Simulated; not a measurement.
# Deformation potentials of HfSiO4 (Hafnon) by GW, part 2 of 5

Does the cheap functional get the change of gap under strain right for HfSiO4 (Hafnon)?

A semilocal functional, HSE06 and G0W0, plane waves, PAW. Known limits of the many-body steps: not at the basis limit; no spin-orbit coupling.

So far. Step 3 (Unstrained: PBE): The gap is indirect, with the least direct gap 0.37 eV higher. The pressure of 7 GPa says that this functional would expand the cell; it is kept. Step 4 (Unstrained: G0W0): The gap on the mesh goes from 5.50 eV to 7.53 eV, a correction of +2.03 eV. Between the two edge states, bare exchange in place of the xc potential would open the gap by 11.42 eV, and correlation takes back 9.39 eV.

### 5. Unstrained: HSE06

The screened hybrid is the usual rung above semilocal functionals: a quarter of exact exchange, cut off beyond a few ångström.

This step: DFT, HSE06, plane waves, PAW; PAW set soft_1.

input.yaml reads:

```yaml
crystal:
  lattice:
    - [-3.28625, 3.28625, 2.9816]
    - [3.28625, -3.28625, 2.9816]
    - [3.28625, 3.28625, -2.9816]
  atoms:
    - { symbol: Hf, position: [0.75, 0.25, 0.5] }
    - { symbol: Hf, position: [0.0, 0.0, 0.0] }
    - { symbol: Si, position: [0.25, 0.75, 0.5] }
    - { symbol: Si, position: [0.5, 0.5, 0.0] }
    - { symbol: O, position: [0.1339808991, 0.3192648318, 0.8147160673] }
    - { symbol: O, position: [0.0692648318, 0.7545487645, 0.6852839327] }
    - { symbol: O, position: [0.5045487645, 0.3192648318, 0.1852839327] }
    - { symbol: O, position: [0.0692648318, 0.3839808991, 0.3147160673] }
    - { symbol: O, position: [0.6160191009, 0.9307351682, 0.6852839327] }
    - { symbol: O, position: [0.6807351682, 0.8660191009, 0.1852839327] }
    - { symbol: O, position: [0.2454512355, 0.9307351682, 0.3147160673] }
    - { symbol: O, position: [0.6807351682, 0.4954512355, 0.8147160673] }
kpoints:
  mp_grid: { grid: [4, 4, 4] }
  band_path:
    path:
      - [0.0, 0.0, 0.0]
      - [0.0, 0.0, 0.5]
      - [-0.5, 0.5, 0.5]
      - [0.4557963, 0.4557963, -0.4557963]
      - [-0.4557963, 0.5442037, 0.4557963]
      - [0.25, 0.25, 0.25]
      - [0.0, 0.5, 0.0]
      - [0.04557963, 0.04557963, -0.04557963]
      - [0.2, 0.3, 0.2]
      - [0.1666666667, 0.1666666667, 0.1666666667]
    npoints: 1
hamiltonian:
  xc: hse06
  pseudopotentials: { kind: paw, paw: { folder: soft_1 } }
scf:
  occupations: { method: fixed }
  n_extra_bands: 8
output:
  eigenvalues: true
```

Command:

```sh
$ dft run input.yaml --threads 2 --pin off --max-ram 73728MiB --backend cuda --events-out ev --progress --plain --runs-dir out --devices 1 --max-vram 13GiB
```

Numbers of over 12 decimals in the logs are rounded to 6 here.

The log of the run:

```text
[...]
GPUs: using 1 of 1 available (devices: 1).
[...]
davidson cushion auto → on  (no smearing: the cushion is to keep the highest requested band from converging to the state above it; pin scf.eigensolver.cushion to override)
[...]
GPU FFT provider: cuFFT
GPU libraries: cuBLAS 13.8.2, cuFFT 12.4.0, cuSOLVER 12.3.4
Crystal: 12 atoms, lattice volume = 128.798 Å³
Basis set: ecut = 420 eV, 2513 PW (Γ)
Bands: 62, of which v1, the nominal top of the filled ones, is band 54 counted from 1 (53 counted from 0)
Symmetry: 16 space group operations
[...]
k-points: 13 of 64
[...]
GPU buffer pool allocated for 64000 grid points (all kernels)
[...]
SCF iter   1: F=—  HF=-37280.893688 eV  |F-HF|=—  |Δ(HF+E_count)|=         —  Δρ=1.11e-1  dr2=2.37e1  ethr=1.00e-1  ⟨swp⟩=4.0  Hψ=2592  notcnv=0
[...]
hybrid SCF converged: 2 outer / 10 inner (+6 warm-up), last move |dexx| = 4.47e-6 eV, tail = 3.20e-7 eV
Stability not checked: this state was not tested for a lower state beside it, because the functional holds exact exchange (a hybrid, or Hartree-Fock), whose exchange loop this test does not read (fock_operator; see scf.lower_state_search)
Free energy (F): -37274.487064 eV
Frozen-core exchange: fock
[...]
Internal energy: -37274.487064 eV  (E = F + TS)
E sigma→0 (E₀):  -37274.487064 eV
Fermi energy:    8.210158 eV
[...]
--- Band table (eV; the first three rows and the last of 13) ---
  k-point 0: bands = [... 50 lower, 7.6155, 7.6653, 7.6653, 8.2102, 15.9759, 16.2485, 16.2585, 16.3716, ... 4 higher]
  k-point 1: bands = [... 50 lower, 7.3628, 7.5373, 7.6162, 7.9498, 15.7495, 15.7810, 16.2717, 16.3533, ... 4 higher]
  k-point 2: bands = [... 50 lower, 7.2655, 7.2655, 7.5895, 7.5895, 15.5283, 15.5283, 16.6662, 16.6662, ... 4 higher]
  k-point 12: bands = [... 50 lower, 7.0854, 7.0854, 7.3332, 7.3332, 16.4441, 16.4441, 16.7493, 16.7493, ... 4 higher]
```

Elapsed: 47 s, on 1 × NVIDIA H100 80GB HBM3 (shared by 6 runs) with 2 threads of AMD EPYC 7R13 (Zen 3), shared host; peak memory 1.6 GiB.

This step gave:

```yaml
gap: 7.299 eV
valence_top_at: k = (0.046, 0.046, -0.046)
conduction_bottom_at: k = (0.200, 0.300, 0.200)
least_direct_gap: 7.701 eV
exact_exchange_fraction: 0.25
```

The gap stands +1.82 eV against PBE.

### 6. Hydrostatic +3.0 %: relaxing the ions

This step: DFT, PBE, plane waves, PAW; PAW set soft_1.

The cell differs from the one that the last finished run ended in (a 5.522 → 5.687 Å, b 5.522 → 5.687 Å, c 5.522 → 5.687 Å).

input.yaml reads:

```yaml
crystal:
  lattice:
    - [-3.3848375, 3.3848375, 3.071048]
    - [3.3848375, -3.3848375, 3.071048]
    - [3.3848375, 3.3848375, -3.071048]
  atoms:
    - { symbol: Hf, position: [0.75, 0.25, 0.5] }
    - { symbol: Hf, position: [0.0, 0.0, 0.0] }
    - { symbol: Si, position: [0.25, 0.75, 0.5] }
    - { symbol: Si, position: [0.5, 0.5, 0.0] }
    - { symbol: O, position: [0.1339808991, 0.3192648318, 0.8147160673] }
    - { symbol: O, position: [0.0692648318, 0.7545487645, 0.6852839327] }
    - { symbol: O, position: [0.5045487645, 0.3192648318, 0.1852839327] }
    - { symbol: O, position: [0.0692648318, 0.3839808991, 0.3147160673] }
    - { symbol: O, position: [0.6160191009, 0.9307351682, 0.6852839327] }
    - { symbol: O, position: [0.6807351682, 0.8660191009, 0.1852839327] }
    - { symbol: O, position: [0.2454512355, 0.9307351682, 0.3147160673] }
    - { symbol: O, position: [0.6807351682, 0.4954512355, 0.8147160673] }
kpoints:
  mp_grid: { grid: [4, 4, 4] }
hamiltonian:
  xc: pbe
  pseudopotentials: { kind: paw, paw: { folder: soft_1 } }
scf:
  occupations: { method: fermi_dirac, width: 0.02 }
relax:
  f_tol: 0.01
```

The log of the run:

```text
GPUs: using 1 of 1 available (devices: 1).
[...]
GPU FFT provider: cuFFT
GPU libraries: cuBLAS 13.8.2, cuFFT 12.4.0, cuSOLVER 12.3.4
Crystal: 12 atoms, lattice volume = 140.742 Å³
Basis set: ecut = 420 eV, 2819 PW (Γ), exchange–correlation on 80×80×80 points (8 copies of the dense FFT grid, shifted against one another)
Bands: 66, of which v1, the nominal top of the filled ones, is band 54 counted from 1 (53 counted from 0)
[...]
- { symbol: Si, position: [0.5, 0.5, 0] }
    - { symbol: O, position: [0.136431, 0.318523, 0.817908] }
    - { symbol: O, position: [0.068523, 0.750615, 0.682092] }
    - { symbol: O, position: [0.500615, 0.318523, 0.182092] }
    - { symbol: O, position: [0.068523, 0.386431, 0.317908] }
    - { symbol: O, position: [0.613569, 0.931477, 0.682092] }
    - { symbol: O, position: [0.681477, 0.863569, 0.182092] }
    - { symbol: O, position: [0.249385, 0.931477, 0.317908] }
    - { symbol: O, position: [0.681477, 0.499385, 0.817908] }
[key lines of the parts left out:]
SCF converged after 4 iterations
Free energy (F): -37273.180363 eV
Fermi energy:    10.701728 eV
```

Wall time 12 s (1 × NVIDIA H100 80GB HBM3 (shared by 6 runs) with 2 threads); peak memory 1 GiB.

Relaxation path:

```tsv
step	energy less that of the first step (eV)	largest force component (eV/Å)
1	0.0000	0.6003
2	-0.0372	0.2766
3	-0.0476	0.0163
4	-0.0476	0.0199
5	-0.0476	0.0161
6	-0.0476	0.0199
7	-0.0477	0.0031
```

Relaxation steps 4, 6 were tried and not accepted.

Forces are held to the 16 operations that the run works with; a distortion that breaks them can't arise in this run.

The atoms that moved most (Å):

```tsv
atom	dx	dy	dz	length
O8	0.022	0.000	-0.005	0.022
O5	0.000	0.022	-0.005	0.022
O11	0.000	0.022	0.005	0.022
O7	0.000	-0.022	-0.005	0.022
O10	-0.022	0.000	0.005	0.022
O12	0.022	0.000	0.005	0.022
O9	0.000	-0.022	0.005	0.022
O6	-0.022	0.000	-0.005	0.022
```

### 7. Hydrostatic +3.0 %: PBE

input.yaml reads:

```yaml
crystal:
  lattice:
    - [-3.3848375, 3.3848375, 3.071048]
    - [3.3848375, -3.3848375, 3.071048]
    - [3.3848375, 3.3848375, -3.071048]
  atoms:
    - { symbol: Hf, position: [0.75, 0.25, 0.5] }
    - { symbol: Hf, position: [0.0, 0.0, 0.0] }
    - { symbol: Si, position: [0.25, 0.75, 0.5] }
    - { symbol: Si, position: [0.5, 0.5, 0.0] }
    - { symbol: O, position: [0.1364305932, 0.3185226717, 0.8179079214] }
    - { symbol: O, position: [0.0685226717, 0.7506147503, 0.6820920786] }
    - { symbol: O, position: [0.5006147503, 0.3185226717, 0.1820920786] }
    - { symbol: O, position: [0.0685226717, 0.3864305932, 0.3179079214] }
    - { symbol: O, position: [0.6135694068, 0.9314773283, 0.6820920786] }
    - { symbol: O, position: [0.6814773283, 0.8635694068, 0.1820920786] }
    - { symbol: O, position: [0.2493852497, 0.9314773283, 0.3179079214] }
    - { symbol: O, position: [0.6814773283, 0.4993852497, 0.8179079214] }
kpoints:
  mp_grid: { grid: [6, 6, 6] }
  band_path:
    path:
      - [0.0, 0.0, 0.0]
      - [0.0, 0.0, 0.5]
      - [-0.5, 0.5, 0.5]
      - [0.4557963, 0.4557963, -0.4557963]
      - [-0.4557963, 0.5442037, 0.4557963]
      - [0.25, 0.25, 0.25]
      - [0.0, 0.5, 0.0]
      - [0.04557963, 0.04557963, -0.04557963]
      - [0.2, 0.3, 0.2]
      - [0.1666666667, 0.1666666667, 0.1666666667]
    npoints: 1
hamiltonian:
  xc: pbe
  pseudopotentials: { kind: paw, paw: { folder: soft_1 } }
scf:
  occupations: { method: fermi_dirac, width: 0.02 }
  n_extra_bands: 8
output:
  eigenvalues: true
  forces: true
  stress: true
```

The log of the run:

```text
[...]
GPUs: using 1 of 1 available (devices: 1).
[...]
GPU FFT provider: cuFFT
GPU libraries: cuBLAS 13.8.2, cuFFT 12.4.0, cuSOLVER 12.3.4
Crystal: 12 atoms, lattice volume = 140.742 Å³
Basis set: ecut = 420 eV, 2819 PW (Γ), exchange–correlation on 80×80×80 points (8 copies of the dense FFT grid, shifted against one another)
[...]
k-point 0: bands = [... 50 lower, 7.6359, 7.6359, 7.7488, 8.2124, 13.5016, 13.6989, 13.7939, 13.9199, ... 4 higher]
  k-point 1: bands = [... 50 lower, 7.5157, 7.5450, 7.7447, 8.1114, 13.4254, 13.6145, 13.8201, 13.9180, ... 4 higher]
  k-point 2: bands = [... 50 lower, 7.4358, 7.4644, 7.6922, 7.8742, 13.2956, 13.3428, 13.9171, 14.0003, ... 4 higher]
  k-point 29: bands = [... 50 lower, 7.2067, 7.2067, 7.3476, 7.3476, 13.8942, 13.8942, 14.2080, 14.2080, ... 4 higher]
[key lines of the parts left out:]
SCF converged after 10 iterations
Free energy (F): -37273.180683 eV
Fermi energy:    10.696474 eV
P = ⅓ Tr σ = -11.0483 GPa (-110.483 kbar)
```

The job ended after 6.1 s (1 × NVIDIA H100 80GB HBM3 (shared by 6 runs) with 2 threads; peak memory 0.96 GiB; 4.3 s of CPU time).

Numbers from this step:

```
pressure             : -11.05 GPa
gap                  : 4.997 eV
valence top at       : k = (0.046, 0.046, -0.046)
conduction bottom at : k = (0.200, 0.300, 0.200)
least direct gap     : 5.289 eV
```

The gap is indirect, with the least direct gap 0.29 eV higher. The pressure of -11 GPa says that this functional would shrink the cell; it is kept.

### 8. Hydrostatic +3.0 %: G0W0

This step: G0W0 on PBE, plane waves, PAW; PAW set soft_1.

input.yaml, the sections that differ from step 7:

```yaml
kpoints:
  mp_grid: { grid: [4, 4, 4] }
scf:
  occupations: { method: fixed }
gw:
  n_empty_bands: 484
  ecut_chi: 140
  qp_bands: [v4, c4]
  qp_kpoints: band_edges
  screening: { model: contour_deformation }
# crystal, hamiltonian: as in step 7
# output: removed
```

The log of the run:

```text
GPUs: using 1 of 1 available (devices: 1).
[...]
GPU FFT provider: cuFFT
GPU libraries: cuBLAS 13.8.2, cuFFT 12.4.0, cuSOLVER 12.3.4
Crystal: 12 atoms, lattice volume = 140.742 Å³
Basis set: ecut = 420 eV, 2819 PW (Γ)
Bands: 66, of which v1, the nominal top of the filled ones, is band 54 counted from 1 (53 counted from 0)
Symmetry: 16 space group operations
[...]
k-points: 13 of 64
[...]
0    58     13.9199   -12.3459    -4.9061   -18.3892  0.8085    15.0710    15.0571  root
[...]
12    55     13.8942   -12.8876    -4.8099   -18.8505  0.7936    15.0636    15.0471  root
    12    56     13.8942   -12.8876    -4.8099   -18.8505  0.7936    15.0636    15.0471  root
    12    57     14.2080   -12.3288    -4.7026   -18.2149  0.8156    15.4049    15.3915  root
    12    58     14.2080   -12.3288    -4.7026   -18.2149  0.8156    15.4049    15.3915  root
[key lines of the parts left out:]
SCF converged after 10 iterations
Free energy (F): -37273.180424 eV
Fermi energy:    8.212400 eV
```

It took 34 s on 1 × NVIDIA H100 80GB HBM3 (shared by 6 runs) with 2 threads; peak memory 2.1 GiB.

This step gave:

```
bands summed                                 : 538
RPA ε∞ on this mesh (eigenvalues)            : 3.715, 3.715, 3.997
plane waves in the screening matrix          : 537
G0W0 gap on the mesh                         : 6.969 eV
k of the valence top                         : 0, 0, 0
k of the conduction bottom                   : 0, 0, -0.5
starting gap on the mesh                     : 5.017 eV
least direct G0W0 gap on the computed points : 7.313 eV
```

The gap on the mesh goes from 5.02 eV to 6.97 eV, a correction of +1.95 eV. Between the two edge states, bare exchange in place of the xc potential would open the gap by 11.46 eV, and correlation takes back 9.51 eV. The start differs from the 5.00 eV found before because this mesh misses an edge.

### 9. Hydrostatic +3.0 %: HSE06

This step: DFT, HSE06, plane waves, PAW; PAW set soft_1.

Changes to input.yaml since step 8:

```diff
@@ -20,4 +20,17 @@
   mp_grid: { grid: [4, 4, 4] }
+  band_path:
+    path:
+      - [0.0, 0.0, 0.0]
+      - [0.0, 0.0, 0.5]
+      - [-0.5, 0.5, 0.5]
+      - [0.4557963, 0.4557963, -0.4557963]
+      - [-0.4557963, 0.5442037, 0.4557963]
+      - [0.25, 0.25, 0.25]
+      - [0.0, 0.5, 0.0]
+      - [0.04557963, 0.04557963, -0.04557963]
+      - [0.2, 0.3, 0.2]
+      - [0.1666666667, 0.1666666667, 0.1666666667]
+    npoints: 1
 hamiltonian:
-  xc: pbe
+  xc: hse06
   pseudopotentials: { kind: paw, paw: { folder: soft_1 } }
@@ -25,7 +38,4 @@
   occupations: { method: fixed }
-gw:
-  n_empty_bands: 484
-  ecut_chi: 140
-  qp_bands: [v4, c4]
-  qp_kpoints: band_edges
-  screening: { model: contour_deformation }
+  n_extra_bands: 8
+output:
+  eigenvalues: true
```

The log of the run:

```text
[...]
GPUs: using 1 of 1 available (devices: 1).
[...]
GPU FFT provider: cuFFT
GPU libraries: cuBLAS 13.8.2, cuFFT 12.4.0, cuSOLVER 12.3.4
Crystal: 12 atoms, lattice volume = 140.742 Å³
Basis set: ecut = 420 eV, 2819 PW (Γ)
Bands: 62, of which v1, the nominal top of the filled ones, is band 54 counted from 1 (53 counted from 0)
Symmetry: 16 space group operations
[...]
k-points: 13 of 64
[...]
Fermi energy:    6.995321 eV
[...]
--- Band table (eV; the first three rows and the last of 13) ---
  k-point 0: bands = [... 50 lower, 6.4444, 6.4444, 6.4911, 6.9953, 14.1303, 14.2769, 14.4030, 14.5097, ... 4 higher]
  k-point 1: bands = [... 50 lower, 6.2369, 6.3108, 6.4758, 6.7690, 13.9628, 14.0453, 14.4266, 14.5279, ... 4 higher]
  k-point 2: bands = [... 50 lower, 6.1538, 6.1538, 6.4521, 6.4521, 13.8080, 13.8080, 14.7957, 14.7957, ... 4 higher]
  k-point 12: bands = [... 50 lower, 5.9491, 5.9491, 6.1335, 6.1335, 14.5067, 14.5067, 14.8107, 14.8107, ... 4 higher]
[key lines of the parts left out:]
Free energy (F): -37273.856684 eV
```

It took 48 s on 1 × NVIDIA H100 80GB HBM3 (shared by 6 runs) with 2 threads; peak memory 1.6 GiB.

Numbers from this step:

- gap: 6.786 eV
- valence top at: k = (0.046, 0.046, -0.046)
- conduction bottom at: k = (0.200, 0.300, 0.200)
- least direct gap: 7.119 eV

The gap stands +1.79 eV against PBE.

### 10. Hydrostatic +2.0 %: relaxing the ions

This step: DFT, PBE, plane waves, PAW; PAW set soft_1.

The cell differs from the one that the last finished run ended in (a 5.687 → 5.632 Å, b 5.687 → 5.632 Å, c 5.687 → 5.632 Å).

input.yaml reads:

```yaml
crystal:
  lattice:
    - [-3.351975, 3.351975, 3.041232]
    - [3.351975, -3.351975, 3.041232]
    - [3.351975, 3.351975, -3.041232]
  atoms:
    - { symbol: Hf, position: [0.75, 0.25, 0.5] }
    - { symbol: Hf, position: [0.0, 0.0, 0.0] }
    - { symbol: Si, position: [0.25, 0.75, 0.5] }
    - { symbol: Si, position: [0.5, 0.5, 0.0] }
    - { symbol: O, position: [0.1339808991, 0.3192648318, 0.8147160673] }
    - { symbol: O, position: [0.0692648318, 0.7545487645, 0.6852839327] }
    - { symbol: O, position: [0.5045487645, 0.3192648318, 0.1852839327] }
    - { symbol: O, position: [0.0692648318, 0.3839808991, 0.3147160673] }
    - { symbol: O, position: [0.6160191009, 0.9307351682, 0.6852839327] }
    - { symbol: O, position: [0.6807351682, 0.8660191009, 0.1852839327] }
    - { symbol: O, position: [0.2454512355, 0.9307351682, 0.3147160673] }
    - { symbol: O, position: [0.6807351682, 0.4954512355, 0.8147160673] }
kpoints:
  mp_grid: { grid: [4, 4, 4] }
hamiltonian:
  xc: pbe
  pseudopotentials: { kind: paw, paw: { folder: soft_1 } }
scf:
  occupations: { method: fermi_dirac, width: 0.02 }
relax:
  f_tol: 0.01
```

The log of the run:

```text
GPUs: using 1 of 1 available (devices: 1).
[...]
GPU FFT provider: cuFFT
GPU libraries: cuBLAS 13.8.2, cuFFT 12.4.0, cuSOLVER 12.3.4
Crystal: 12 atoms, lattice volume = 136.682 Å³
Basis set: ecut = 420 eV, 2683 PW (Γ), exchange–correlation on 80×80×80 points (8 copies of the dense FFT grid, shifted against one another)
Bands: 66, of which v1, the nominal top of the filled ones, is band 54 counted from 1 (53 counted from 0)
[...]
- { symbol: Si, position: [0.500000, 0.500000, 0] }
    - { symbol: O, position: [0.135581, 0.318806, 0.816775] }
    - { symbol: O, position: [0.068806, 0.752032, 0.683225] }
    - { symbol: O, position: [0.502032, 0.318806, 0.183225] }
    - { symbol: O, position: [0.068806, 0.385581, 0.316775] }
    - { symbol: O, position: [0.614419, 0.931194, 0.683225] }
    - { symbol: O, position: [0.681194, 0.864419, 0.183225] }
    - { symbol: O, position: [0.247968, 0.931194, 0.316775] }
    - { symbol: O, position: [0.681194, 0.497968, 0.816775] }
[key lines of the parts left out:]
SCF converged after 4 iterations
Free energy (F): -37273.396788 eV
Fermi energy:    11.177461 eV
```

It took 5.9 s on 1 × NVIDIA H100 80GB HBM3 (shared by 6 runs) with 2 threads; peak memory 1 GiB.

Relaxation path:

```tsv
step	energy less that of the first step (eV)	largest force component (eV/Å)
1	0.0000	0.4163
2	-0.0165	0.1885
3	-0.0210	0.0144
4	-0.0210	0.0055
```

Forces are held to the 16 operations that the run works with; a distortion that breaks them can't arise in this run.

The atoms that moved most (Å):

```tsv
atom	dx	dy	dz	length
O8	0.014	0.000	-0.003	0.014
O11	0.000	0.014	0.003	0.014
O10	-0.014	0.000	0.003	0.014
O7	0.000	-0.014	-0.003	0.014
O5	0.000	0.014	-0.003	0.014
O6	-0.014	0.000	-0.003	0.014
O12	0.014	0.000	0.003	0.014
O9	0.000	-0.014	0.003	0.014
```

(Continued in part 3 of 5.)

[Paths, hosts, dates, memory and timing lines, banners, echoed tables and standing remarks are left out of the program output.]

[Logs are printed without paths, hosts, clocks, repeated set-up lines and the standing remarks that a program may print on its own settings, such as how far it seeks lower states.]

[Runs of the session that timed out or met a known fault of the program may be left out.]

[Cells called generated may have been cut or substituted from an entry of the Crystallography Open Database or the Materials Project.]

[Hosts, paths, dates, database ids (printed as entryN), source tags and the programs' standing remarks are cut or masked in the printed files.]
